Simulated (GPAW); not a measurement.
# Quasiparticle gap of NiO2 (P-3m1) in GPAW, part 2 of 2

Aim: the G0W0 gap of NiO2 (P-3m1) on LDA, step by step.

GPAW 26.7.0; LDA and many-body steps on it, plane waves. Known limits of the many-body steps: not at the basis limit; no spin polarisation; d states lean on the start; coarse k mesh.

So far. Step 3 (Bands along the symmetry lines): The gap is 1.007 eV, +0.051 eV from the run before at this level. Step 4 (Empty states on the mesh, 6×6×4 mesh, 60 bands): On this mesh the gap is 0.997 eV. The earlier step found 0.956 eV, so this mesh misses an edge.

### Step 5. Screening and self-energy, 6×6×4 mesh, 50 bands, screening to 80 eV

Now the one-shot GW correction: screening in the RPA, then the self-energy of the levels asked for.

This step: G0W0 on LDA, plane waves, PAW.

run.py

```python
import json
import numpy as np
from gpaw.mpi import world
from gpaw.response.g0w0 import G0W0

gw = G0W0('full.gpw',
    filename='gw',
    kpts=[0, 6, 12],
    bands=(12, 16),
    ecut=80,
    nbands=50,
    integrate_gamma='WS',
    ppa=True)
gw.calculate()
res = {mode: {k: v for k, v in r.items() if k != 'sigma_eskwn'}
       for mode, r in gw.all_results.items()}

if world.rank == 0:
    with open('result.json', 'w') as f:
        json.dump(res, f, default=lambda x: x.tolist())
```

Run with:

```sh
$ mpirun -n 4 gpaw python run.py
```

Numbers of over 12 decimals in the logs are rounded to 6 here.

Output:

```text
Using integrator: PointIntegrator
FrequencyGridDescriptor(from 0.000+0.000j to 0.000+27.211j eV, 2 points)
Nonperiodic BCs:  [False False False]
Using integrator: PointIntegrator
FrequencyGridDescriptor(from 0.000+0.000j to 0.000+27.211j eV, 2 points)
Nonperiodic BCs:  [False False False]
  ___  _ _ _
 |   || | | |
 | | || | | |
 |__ ||_____|
 |___|

BZ k-points: Symmetries present (total): 12

  [... matrices ...]
144 k-points: 6 x 6 x 4 Monkhorst-Pack grid + [1/12,1/12,1/8]
24 k-points in the irreducible part of the Brillouin zone
       k-points in crystal coordinates                weights
   0:     0.00000000    0.00000000    0.00000000          1/144
   1:     0.00000000    0.00000000    0.25000000          2/144
   2:     0.00000000    0.00000000    0.50000000          1/144
   3:     0.16666667    0.00000000   -0.25000000          6/144
   4:     0.16666667    0.00000000    0.00000000          6/144
   5:     0.16666667    0.00000000    0.25000000          6/144
   6:     0.16666667    0.00000000    0.50000000          6/144
   7:     0.33333333   -0.16666667    0.00000000          6/144
   8:     0.33333333   -0.16666667    0.25000000         12/144
   9:     0.33333333   -0.16666667    0.50000000          6/144
          ...
  23:     0.50000000    0.50000000    0.50000000          3/144

Distributing spins, k-points and bands (1 x 3 x 4) over 4 processes
Number of blocks: 1

Quasi particle states:
k-points (IBZ indices): [0, 6, 12]
Band range: (12, 16)
  [... matrices ...]
Computational parameters:
Plane wave cut-off: 80 eV
Number of bands: 50
Coulomb cutoff: None
Broadening: 0.1 eV

fxc modes: GW
Kernel: RPA
Using Godby-Needs plasmon-pole approximation:
  Fitting energy: i*E0, E0 = 1.000 Hartree
Summing all q:

Calculating screened Coulomb potential
No Coulomb truncation
FrequencyGridDescriptor(from 0.000+0.000j to 0.000+27.211j eV, 2 points)
Removing empty qpoint cache files...

Calculating chi0 body with:
    Ground state adapter containing:
    Number of spins: 1
    Number of kpoints: 144
    Number of irreducible kpoints: 24
    Number of completely occupied states: 14
    Number of partially occupied states: 14
    Occupied states memory: 1.4765625 M / cpu

    Linear response parametrization:
    q_c: [1.3877787807814457e-17, 1.3877787807814457e-17, 0.0]
    Number of frequency points: 2
    Planewave cutoff: 80.0
    Number of bands: 50
    Number of planewaves: 43
    Broadening (eta): 1e-06
    comm.size: 4
    kncomm.size: 4
    blockcomm.size: 1

    Memory estimate of potentially large arrays:
        chi0_wGG: 0.056427 M / cpu
Integrating chi0 body.

Symmetries of q_c:
    Direct symmetries (Uq -> q): 12
    Indirect symmetries (TUq -> q): 0
In total 12 allowed symmetries.

  [... matrices ...]
24 groups of equivalent kpoints. 83.333333% reduction.

Integral kind: response function
Integrating chi0 head and wings.

Symmetries of q_c:
    Direct symmetries (Uq -> q): 12
    Indirect symmetries (TUq -> q): 0
In total 12 allowed symmetries.

  [... matrices ...]
24 groups of equivalent kpoints. 83.333333% reduction.

Integral kind: response function wings

Calculating chi0 body with:
    Ground state adapter containing:
    Number of spins: 1
    Number of kpoints: 144
    Number of irreducible kpoints: 24
    Number of completely occupied states: 14
    Number of partially occupied states: 14
[... the further q-points ...]

Results:
f:      Occupation numbers
eps:     KS-eigenvalues [eV]
vxc:     KS vxc [eV]
exx:     Exact exchange [eV]
sigma:   Self-energies [eV]
dsigma:  Self-energy derivatives
Z:       Renormalization factors
qp:      QP-energies [eV]

k-point 0 (0): (0.000, 0.000, 0.000)                GW
band       f     eps     vxc     exx   sigma  dsigma       Z      qp
                                                                   GW
  12   1.000   1.999 -21.195 -25.305   4.874  -0.384   0.723   2.551
  13   1.000   2.437 -32.900 -40.900   8.449  -0.439   0.695   2.749
  14   0.000   5.021 -31.353 -26.620  -2.440  -0.410   0.709   6.647
  15   0.000   5.022 -31.353 -26.618  -2.442  -0.410   0.709   6.647

k-point 1 (6): (0.167, 0.000, 0.500)                GW
band       f     eps     vxc     exx   sigma  dsigma       Z      qp
                                                                   GW
  12   1.000   2.021 -27.840 -33.561   6.386  -0.399   0.715   2.496
  13   1.000   2.835 -31.577 -38.357   7.368  -0.420   0.704   3.249
  14   0.000   4.247 -31.129 -26.814  -2.127  -0.395   0.717   5.816
  15   0.000   4.873 -31.156 -26.188  -2.631  -0.409   0.710   6.531

k-point 2 (12): (0.333, 0.000, 0.250)                GW
band       f     eps     vxc     exx   sigma  dsigma       Z      qp
                                                                   GW
  12   1.000   1.732 -31.943 -39.133   7.788  -0.432   0.698   2.150
  13   1.000   2.370 -30.313 -37.029   7.322  -0.422   0.703   2.796
  14   0.000   3.832 -31.185 -26.918  -2.087  -0.396   0.716   5.394
  15   0.000   4.812 -31.001 -26.039  -2.624  -0.408   0.710   6.472
```

Elapsed: 32 s, on 4 MPI ranks of Arm Neoverse V2, shared host; peak memory 1.1 GiB; 2.1 min of CPU time.

This step gave:

| Property | Result |
| --- | --- |
| G0W0 gap on the points computed | 2.145 eV |
| least direct G0W0 gap on the computed points | 2.567 eV |
| Z at the valence top | 0.7043 |
| Z at the conduction bottom | 0.7164 |
| starting gap on the mesh | 0.9972 eV |
| k of the valence top | 0.1667, 0, 0.5 |
| k of the conduction bottom | 0.3333, 0, 0.25 |

The gap on the mesh goes from 1.00 eV to 2.15 eV, a correction of +1.15 eV. The start differs from the 0.96 eV found before because the two sample other k points.

Limits: finite bands, cutoff and mesh; no spin polarisation; d states lean on the start; coarse k mesh. v1 is the top filled band, c1 the lowest empty one. Levels before and after the correction, in eV, zero at the valence-band top of each column:

```csv
,conduction bottom,valence top
Kohn-Sham,1.00,0.00
G0W0,2.15,0.00
```

```csv
,level,energy (eV)
Kohn-Sham,(0.167 0 0.5) v2,-0.814
Kohn-Sham,(0.167 0 0.5) v1,0.000
Kohn-Sham,(0.167 0 0.5) c1,1.412
Kohn-Sham,(0.167 0 0.5) c2,2.038
Kohn-Sham,(0.333 0 0.25) v2,-1.103
Kohn-Sham,(0.333 0 0.25) v1,-0.465
Kohn-Sham,(0.333 0 0.25) c1,0.997
Kohn-Sham,(0.333 0 0.25) c2,1.977
G0W0,(0.167 0 0.5) v2,-0.753
G0W0,(0.167 0 0.5) v1,0.000
G0W0,(0.167 0 0.5) c1,2.567
G0W0,(0.167 0 0.5) c2,3.282
G0W0,(0.333 0 0.25) v2,-1.099
G0W0,(0.333 0 0.25) v1,-0.453
G0W0,(0.333 0 0.25) c1,2.145
G0W0,(0.333 0 0.25) c2,3.223
```

### Step 6. Where the time went

Times are wall times on 4 MPI ranks of Arm Neoverse V2, shared host, good to a factor of about two.

```csv
step,time,share,memory (GiB)
ground state,7.4 s,13 %,0.64
bands along the symmetry lines,6.4 s,12 %,0.69
empty states on the mesh,9.3 s,17 %,0.69
screening and self-energy,32 s,58 %,1.1
```

### Step 7. Outcome

```yaml
lda_gap: 0.96 eV, indirect
g0w0_gap_on_the_mesh: 2.15 eV
g0w0_gap_over_the_zone_rigid_shift: 2.10 eV
gw_settings: 6×6×4 mesh, 50 bands, screening to 80 eV, Godby-Needs plasmon pole
known_limits: not at the basis limit; no spin polarisation; d states lean on the start; coarse k mesh
```

What this shows: G0W0 moves the gap on the mesh from 1.00 eV to 2.15 eV (+1.15 eV), with Z of 0.70 and 0.72 at the edges. The mesh misses the band edges by 0.04 eV in all; a rigid shift gives 2.10 eV for the zone. Only 3 of the mesh's irreducible points were corrected, so a valley elsewhere could overtake. The dearest step here is «screening and self-energy». Bands and cutoff are finite, so the gap is not at the basis limit. The miss can reach some tenths of an eV and take either sign; the mesh is an error of its own. These stock PAW sets were not made for GW. In the G0W0 run levels were corrected at 3 k points alone, so a gap called «on the mesh» is the least over those, and an edge elsewhere would be missed. The 6×6×4 mesh is coarse for this cell, which bears on the long-range parts of exchange and screening. The runs have no spin polarisation. For a closed low-spin shell that is the natural state; where a d or f shell is open it is a constraint, and the gap is then not the crystal's own. With d states at the gap, one-shot GW leans hard on its start.

[Paths, hosts, dates, memory and timing lines, banners, echoed tables and standing remarks are left out of the program output.]

[Logs are printed without paths, hosts, clocks, repeated set-up lines and the standing remarks that a program may print on its own settings, such as how far it seeks lower states.]

[Runs of the session that timed out or met a known fault of the program may be left out.]

[Hosts, paths, dates, database ids (printed as entryN), source tags and the programs' standing remarks are cut or masked in the printed files.]
